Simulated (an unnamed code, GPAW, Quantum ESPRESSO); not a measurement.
# The valence band of W2C as photoemission sees it, part 6 of 8

Aim: the valence spectrum of W2C from He I to hard X-rays, and which orbitals make each feature.

unnamed code, Quantum ESPRESSO 7.5 and GPAW 26.7.0; DFT, PBE, plane-wave PAW, default files, scalar-relativistic (the session's first sound run).

So far. Step 3 (With spin–orbit coupling): Of the bands kept, 6 cross the Fermi level on this path (spinor bands, one electron each). Step 5 (The same cell in Quantum ESPRESSO): The run ends at a pressure of -4.41 GPa, with forces up to 0.010 eV/Å.

### Step 8. Quantum ESPRESSO: bands

Level of this step: DFT, PBE, plane waves, ultrasoft GBRV pseudopotentials, scalar-relativistic (Quantum ESPRESSO).

The bands are solved at chosen points on the fixed potential.

bands.in reads:

```
&control
  calculation = 'bands'
  prefix = 'pes'
  outdir = './tmp'
  pseudo_dir = './pp'
  verbosity = 'high'
/
&system
  ibrav = 0
  nat = 3
  ntyp = 2
  ecutwfc = 40.0
  ecutrho = 200.0
  occupations = 'smearing'
  nbnd = 26
  smearing = 'fd'
  degauss = 0.00367
/
&electrons
  conv_thr = 3e-09
  mixing_beta = 0.5
  electron_maxstep = 120
  diago_full_acc = .true.
/
ATOMIC_SPECIES
W 183.8400 w_pbe_v1.2.uspp.F.UPF
C 12.0110 c_pbe_v1.2.uspp.F.UPF
CELL_PARAMETERS angstrom
 3.070045642 0.000000000 0.000000000
 -1.535022821 2.658737517 0.000000000
 0.000000000 0.000000000 4.678428000
ATOMIC_POSITIONS crystal
W 0.666666667 0.333333333 0.253669000
W 0.333333333 0.666666667 0.746331000
C 0.000000000 0.000000000 0.000000000
K_POINTS crystal
93
 0.00000000 0.00000000 0.00000000 1
 0.05000000 0.00000000 0.00000000 1
 0.10000000 0.00000000 0.00000000 1
 0.15000000 0.00000000 0.00000000 1
 0.20000000 0.00000000 0.00000000 1
 0.25000000 0.00000000 0.00000000 1
 ! [... 85 more points ...]
 0.33333300 0.33333300 0.05000000 1
 0.33333300 0.33333300 0.00000000 1
```

Started as:

```console
OMP_NUM_THREADS=1 mpirun -n 2 pw.x -nk 2 -in bands.in > bands.out
```

Log:

```text
[banner, memory and clock lines left out]
Program PWSCF v.7.5 starts

          URL

     Atomic positions and unit cell read from directory:
     ./tmp/pes.save/

     Message from routine setup:
     using ibrav=0 with symmetry is DISCOURAGED, use correct ibrav instead

     G-vector sticks info

     bravais-lattice index     =            0
     lattice parameter (alat)  =       5.8015  a.u.
     unit-cell volume          =     257.7014 (a.u.)^3
     number of atoms/cell      =            3
     number of atomic types    =            2
     number of electrons       =        32.00
     number of Kohn-Sham states=           26
     kinetic-energy cutoff     =      40.0000  Ry
     charge density cutoff     =     200.0000  Ry
     Exchange-correlation= SLA  PW   PBE  PBE
                           (   1   4   3   4   0   0   0)

     celldm(1)=   5.801545  celldm(2)=   0.000000  celldm(3)=   0.000000
     celldm(4)=   0.000000  celldm(5)=   0.000000  celldm(6)=   0.000000

     crystal axes: (cart. coord. in units of alat)
               a(1) = (   1.000000   0.000000   0.000000 )
               a(2) = (  -0.500000   0.866025   0.000000 )
               a(3) = (   0.000000   0.000000   1.523895 )

     reciprocal axes: (cart. coord. in units 2 pi/alat)
               b(1) = (  1.000000  0.577350 -0.000000 )
               b(2) = (  0.000000  1.154701  0.000000 )
               b(3) = (  0.000000 -0.000000  0.656213 )

     PseudoPot. # 1 for W  read from file:
     ./pp/w_pbe_v1.2.uspp.F.UPF
     Pseudo is Ultrasoft + core correction, Zval = 14.0
     Generated by new atomic code, or converted to UPF format
     Using radial grid of  923 points,  8 beta functions with:
                l(1) =   0
                l(2) =   0
                l(3) =   0
                l(4) =   1
                l(5) =   1
                l(6) =   2
                l(7) =   2
                l(8) =   3
     Q(r) pseudized with  6 coefficients,  rinner =    1.350   1.350   1.350
                                                       1.350   1.350   1.350
                                                       1.350

     PseudoPot. # 2 for C  read from file:
     ./pp/c_pbe_v1.2.uspp.F.UPF
     Pseudo is Ultrasoft + core correction, Zval =  4.0
     Generated by new atomic code, or converted to UPF format
     Using radial grid of  721 points,  4 beta functions with:
                l(1) =   0
                l(2) =   0
                l(3) =   1
                l(4) =   1
     Q(r) pseudized with  8 coefficients,  rinner =    1.100   1.100   1.100

     atomic species   valence    mass     pseudopotential
     W                14.00   183.84000     W ( 1.00)
     C                 4.00    12.01100     C ( 1.00)

     12 Sym. Ops., with inversion, found

                                    s                        frac. trans.

      isym =  1     identity

 cryst.   s( 1) = (     1          0          0      )
                  (     0          1          0      )
                  (     0          0          1      )

 cart.    s( 1) = (  1.0000000 -0.0000000  0.0000000 )
                  (  0.0000000  1.0000000  0.0000000 )
                  (  0.0000000  0.0000000  1.0000000 )

      isym =  2     180 deg rotation - cart. axis [1,0,0]

 cryst.   s( 2) = (     1          0          0      )
                  (    -1         -1          0      )
                  (     0          0         -1      )

 cart.    s( 2) = (  1.0000000 -0.0000000  0.0000000 )
                  (  0.0000000 -1.0000000  0.0000000 )
                  (  0.0000000  0.0000000 -1.0000000 )

      isym =  3     120 deg rotation - cryst. axis [0,0,1]

 cryst.   s( 3) = (     0          1          0      )
                  (    -1         -1          0      )
                  (     0          0          1      )

 cart.    s( 3) = ( -0.5000000 -0.8660254  0.0000000 )
                  (  0.8660254 -0.5000000  0.0000000 )
                  (  0.0000000  0.0000000  1.0000000 )

      isym =  4     120 deg rotation - cryst. axis [0,0,-1]

 cryst.   s( 4) = (    -1         -1          0      )
                  (     1          0          0      )
                  (     0          0          1      )

 cart.    s( 4) = ( -0.5000000  0.8660254  0.0000000 )
                  ( -0.8660254 -0.5000000  0.0000000 )
                  (  0.0000000  0.0000000  1.0000000 )

      isym =  5     180 deg rotation - cryst. axis [0,1,0]

 cryst.   s( 5) = (    -1         -1          0      )
[...]
cart.    s( 5) = ( -0.5000000 -0.8660254  0.0000000 )
[...]
isym =  6     180 deg rotation - cryst. axis [1,1,0]

 cryst.   s( 6) = (     0          1          0      )
[...]
cart.    s( 6) = ( -0.5000000  0.8660254  0.0000000 )
[...]
isym =  7     inversion

 cryst.   s( 7) = (    -1          0          0      )
[...]
cart.    s( 7) = ( -1.0000000  0.0000000  0.0000000 )
[...]
isym =  8     inv. 180 deg rotation - cart. axis [1,0,0]

 cryst.   s( 8) = (    -1          0          0      )
[...]
cart.    s( 8) = ( -1.0000000  0.0000000  0.0000000 )
[...]
isym =  9     inv. 120 deg rotation - cryst. axis [0,0,1]

 cryst.   s( 9) = (     0         -1          0      )
[...]
cart.    s( 9) = (  0.5000000  0.8660254  0.0000000 )
[...]
isym = 10     inv. 120 deg rotation - cryst. axis [0,0,-1]

 cryst.   s(10) = (     1          1          0      )
[...]
cart.    s(10) = (  0.5000000 -0.8660254  0.0000000 )
[...]
isym = 11     inv. 180 deg rotation - cryst. axis [0,1,0]

 cryst.   s(11) = (     1          1          0      )
                  (     0         -1          0      )
                  (     0          0          1      )

 cart.    s(11) = (  0.5000000  0.8660254  0.0000000 )
                  (  0.8660254 -0.5000000  0.0000000 )
                  (  0.0000000  0.0000000  1.0000000 )

      isym = 12     inv. 180 deg rotation - cryst. axis [1,1,0]

 cryst.   s(12) = (     0         -1          0      )
                  (    -1          0          0      )
                  (     0          0          1      )

 cart.    s(12) = (  0.5000000 -0.8660254  0.0000000 )
                  ( -0.8660254 -0.5000000  0.0000000 )
                  (  0.0000000  0.0000000  1.0000000 )

   Cartesian axes

     site n.     atom                  positions (alat units)
         1        W      tau(   1) = (   0.5000000   0.2886751   0.3865650  )
[...]
k(   12) = (   0.4833333   0.3175426   0.0000000), wk =   0.0215054
        k(   13) = (   0.4666666   0.3464100   0.0000000), wk =   0.0215054
        k(   14) = (   0.4499999   0.3752775   0.0000000), wk =   0.0215054
        k(   15) = (   0.4333332   0.4041450   0.0000000), wk =   0.0215054
        k(   16) = (   0.4166665   0.4330124   0.0000000), wk =   0.0215054
[...]
cryst. coord.
[...]
k(   86) = (   0.3333330   0.3333330   0.3500000), wk =   0.0215054
        k(   87) = (   0.3333330   0.3333330   0.3000000), wk =   0.0215054
        k(   88) = (   0.3333330   0.3333330   0.2500000), wk =   0.0215054
        k(   89) = (   0.3333330   0.3333330   0.2000000), wk =   0.0215054
        k(   90) = (   0.3333330   0.3333330   0.1500000), wk =   0.0215054
        k(   91) = (   0.3333330   0.3333330   0.1000000), wk =   0.0215054
        k(   92) = (   0.3333330   0.3333330   0.0500000), wk =   0.0215054
        k(   93) = (   0.3333330   0.3333330   0.0000000), wk =   0.0215054

     Dense  grid:    12261 G-vectors     FFT dimensions: (  27,  27,  40)

     Smooth grid:     8825 G-vectors     FFT dimensions: (  24,  24,  36)

     The potential is recalculated from file :
     ./tmp/pes.save/charge-density

     negative rho (up, down):  1.350E-01 0.000E+00
     Starting wfcs are   30 randomized atomic wfcs

     Band Structure Calculation
     Davidson diagonalization with overlap

     Computing kpt #:     1  of    47 on this pool

     Computing kpt #:     2  of    47 on this pool

     Computing kpt #:     3  of    47 on this pool

     Computing kpt #:     4  of    47 on this pool

     Computing kpt #:     5  of    47 on this pool

     Computing kpt #:     6  of    47 on this pool

     Computing kpt #:     7  of    47 on this pool

     Computing kpt #:     8  of    47 on this pool

     Computing kpt #:     9  of    47 on this pool

     Computing kpt #:    10  of    47 on this pool

     Computing kpt #:    11  of    47 on this pool

     Computing kpt #:    12  of    47 on this pool

     Computing kpt #:    13  of    47 on this pool

     Computing kpt #:    14  of    47 on this pool

     Computing kpt #:    15  of    47 on this pool

     Computing kpt #:    16  of    47 on this pool

[...]
Computing kpt #:    40  of    47 on this pool

     Computing kpt #:    41  of    47 on this pool

     Computing kpt #:    42  of    47 on this pool

     Computing kpt #:    43  of    47 on this pool

     Computing kpt #:    44  of    47 on this pool

     Computing kpt #:    45  of    47 on this pool

     Computing kpt #:    46  of    47 on this pool

     Computing kpt #:    47  of    47 on this pool

     ethr =  9.37E-12,  avg # of iterations = 32.9

     End of band structure calculation

          k = 0.0000 0.0000 0.0000 (  1103 PWs)   bands (ev):

   -53.4492 -53.3739 -18.1033 -17.5157 -17.5157 -17.3803 -17.3803 -17.2198
     6.7927  12.9871  15.9781  15.9781  17.4109  19.9254  20.0390  20.0390
    20.3251  20.3251  21.9483  21.9483  22.9609  28.1557  28.7952  28.7952
    31.7696  34.7945

          k = 0.0500 0.0289 0.0000 (  1101 PWs)   bands (ev):

   -53.4481 -53.3736 -18.0970 -17.5276 -17.5204 -17.3919 -17.3811 -17.2229
     6.8425  13.0576  15.7524  15.9891  17.5323  19.8180  19.9634  20.1040
    20.2395  20.2460  22.0862  22.0963  23.2103  28.1449  28.7561  28.8943
    31.7424  34.8933

          k = 0.1000 0.0577 0.0000 (  1102 PWs)   bands (ev):

   -53.4449 -53.3729 -18.0782 -17.5623 -17.5337 -17.4270 -17.3831 -17.2326
     6.9868  13.2624  15.2713  16.0133  17.7073  19.3161  19.7913  20.0953
    20.3055  20.3577  22.4172  22.4490  23.8023  27.9966  28.6362  29.2946
    31.6580  35.1787

          k = 0.1500 0.0866 0.0000 (  1102 PWs)   bands (ev):

   -53.4399 -53.3718 -18.0473 -17.6157 -17.5537 -17.4799 -17.3886 -17.2485
     7.2106  13.5777  14.7462  16.0274  17.7563  18.7587  19.4762  20.0217
    20.6244  20.7096  22.8468  22.8777  24.5287  27.7062  28.4281  29.9420
    31.5403  34.8994

          k = 0.2000 0.1155 0.0000 (  1094 PWs)   bands (ev):

   -53.4333 -53.3706 -18.0064 -17.6827 -17.5777 -17.5450 -17.3955 -17.2706
     7.4895  13.9087  14.3267  16.0076  17.6136  18.2961  19.2204  20.0989
    21.0560  21.1360  23.2989  23.3071  25.2840  27.3715  28.1209  30.4308
    31.6550  34.0587

          k = 0.2500 0.1443 0.0000 (  1100 PWs)   bands (ev):

   -53.4258 -53.3696 -17.9577 -17.7584 -17.6158 -17.6035 -17.4048 -17.2993
[...]
32.4074  33.3970

          k = 0.3000 0.1732 0.0000 (  1102 PWs)   bands (ev):

[...]
32.7703  33.4825

          k = 0.3500 0.2021 0.0000 (  1100 PWs)   bands (ev):

[...]
32.2933  33.8914

          k = 0.4000 0.2309 0.0000 (  1096 PWs)   bands (ev):

[...]
31.5037  33.7547

          k = 0.4500 0.2598 0.0000 (  1100 PWs)   bands (ev):

[...]
30.5708  33.8682

          k = 0.5000 0.2887 0.0000 (  1100 PWs)   bands (ev):

[...]
29.7655  33.9943

          k = 0.4833 0.3175 0.0000 (  1100 PWs)   bands (ev):

[...]
29.7977  33.9385

          k = 0.4667 0.3464 0.0000 (  1104 PWs)   bands (ev):

[...]
29.8956  33.8048

          k = 0.4500 0.3753 0.0000 (  1096 PWs)   bands (ev):

[...]
30.0854  33.6396

          k = 0.4333 0.4041 0.0000 (  1106 PWs)   bands (ev):

[...]
30.3260  33.4612

          k = 0.4167 0.4330 0.0000 (  1098 PWs)   bands (ev):

[...]
30.6021  33.2705

[...]
k = 0.3333 0.5773 0.2297 (  1101 PWs)   bands (ev):

[...]
32.2519  33.6561

          k = 0.3333 0.5773 0.1969 (  1110 PWs)   bands (ev):

[...]
31.8655  33.5978

          k = 0.3333 0.5773 0.1641 (  1104 PWs)   bands (ev):

[...]
31.4979  33.5136

          k = 0.3333 0.5773 0.1312 (  1104 PWs)   bands (ev):

[...]
31.1639  33.3899

          k = 0.3333 0.5773 0.0984 (  1107 PWs)   bands (ev):

[...]
30.8791  33.2043

          k = 0.3333 0.5773 0.0656 (  1101 PWs)   bands (ev):

[...]
8.7548  14.4022  14.4022  16.0209  17.2273  17.9286  17.9286  22.3382
    22.3382  23.2776  23.6749  23.6749  25.4715  28.3099  30.6597  31.0315
    31.0315  32.9297

          k = 0.3333 0.5773 0.0328 (  1104 PWs)   bands (ev):

   -53.3804 -53.3804 -17.9475 -17.7740 -17.7740 -17.6333 -17.5768 -17.5768
     8.7484  14.4372  14.4372  16.0603  17.1509  17.8758  17.8758  22.3233
    22.3233  23.5364  23.6690  23.6691  25.2820  28.3391  30.5204  31.5659
    31.5659  32.5544

          k = 0.3333 0.5773 0.0000 (  1104 PWs)   bands (ev):

   -53.3804 -53.3804 -17.9493 -17.7643 -17.7643 -17.6313 -17.5867 -17.5867
     8.7462  14.4494  14.4494  16.0748  17.1239  17.8575  17.8575  22.3164
    22.3164  23.6389  23.6695  23.6695  25.2037  28.3497  30.4725  32.0090
    32.0090  32.1629

     XML data file, pseudopotentials, collected wavefunctions

```

Electronic bands along the path, in eV, zero at the Fermi level; # counts the bands kept:

```csv
point,#4,#5,#6,#7,#8,#9,#10,#11
Γ,-4.01,-1.50,-1.38,-1.38,-1.09,-1.09,0.53,0.53
halfway,-4.14,-3.39,-2.34,-1.07,0.16,0.18,2.25,2.27
M,-5.46,-3.46,-1.79,1.35,2.21,2.55,3.00,3.16
halfway,-4.88,-3.65,-2.59,0.99,1.48,2.29,2.69,2.88
K,-4.30,-3.56,-3.56,0.90,0.90,2.22,2.25,2.25
halfway,-4.02,-3.97,-2.54,-0.72,0.09,1.11,1.99,3.40
Γ,-4.01,-1.50,-1.38,-1.38,-1.09,-1.09,0.53,0.53
halfway,-3.81,-2.08,-1.93,-1.93,-0.33,-0.33,1.33,1.33
A,-3.27,-2.83,-2.32,-2.32,1.01,1.01,1.61,1.61
halfway,-4.02,-3.59,-2.74,-1.13,0.71,0.78,1.08,1.59
L,-4.12,-2.67,-2.49,-0.50,0.24,1.98,2.54,2.80
halfway,-3.40,-2.91,-2.12,-1.59,1.14,1.73,2.08,3.36
H,-3.09,-2.78,-2.78,-0.46,0.49,0.49,3.33,3.33
halfway,-3.58,-3.29,-3.04,-1.31,0.25,0.59,2.00,2.20
A,-3.27,-2.83,-2.32,-2.32,1.01,1.01,1.61,1.61
jump to L,-4.12,-2.67,-2.49,-0.50,0.24,1.98,2.54,2.80
halfway,-4.82,-3.17,-2.02,0.44,1.23,1.91,2.70,2.89
M,-5.46,-3.46,-1.79,1.35,2.21,2.55,3.00,3.16
jump to H,-3.09,-2.78,-2.78,-0.46,0.49,0.49,3.33,3.33
halfway,-3.76,-3.19,-3.19,0.76,0.85,0.85,2.49,2.49
K,-4.30,-3.56,-3.56,0.90,0.90,2.22,2.25,2.25
```

Of the bands kept, 3 cross the Fermi level on this path.

[end of part 6 of 8]

[Logs are printed without paths, hosts, clocks, repeated set-up lines and the standing remarks that a program may print on its own settings, such as how far it seeks lower states.]

[Hosts, paths, dates, database ids (printed as entryN), source tags and the programs' standing remarks are cut or masked in the printed files.]

[Maps of the electrostatic potential energy from the unnamed code leave out the sawtooth potential of an applied field or a dipole correction, so their vacuum need not be flat; work functions include it.]

[Peak lists hold at most the 14 tallest peaks of each spectrum; further lines can be left out.]
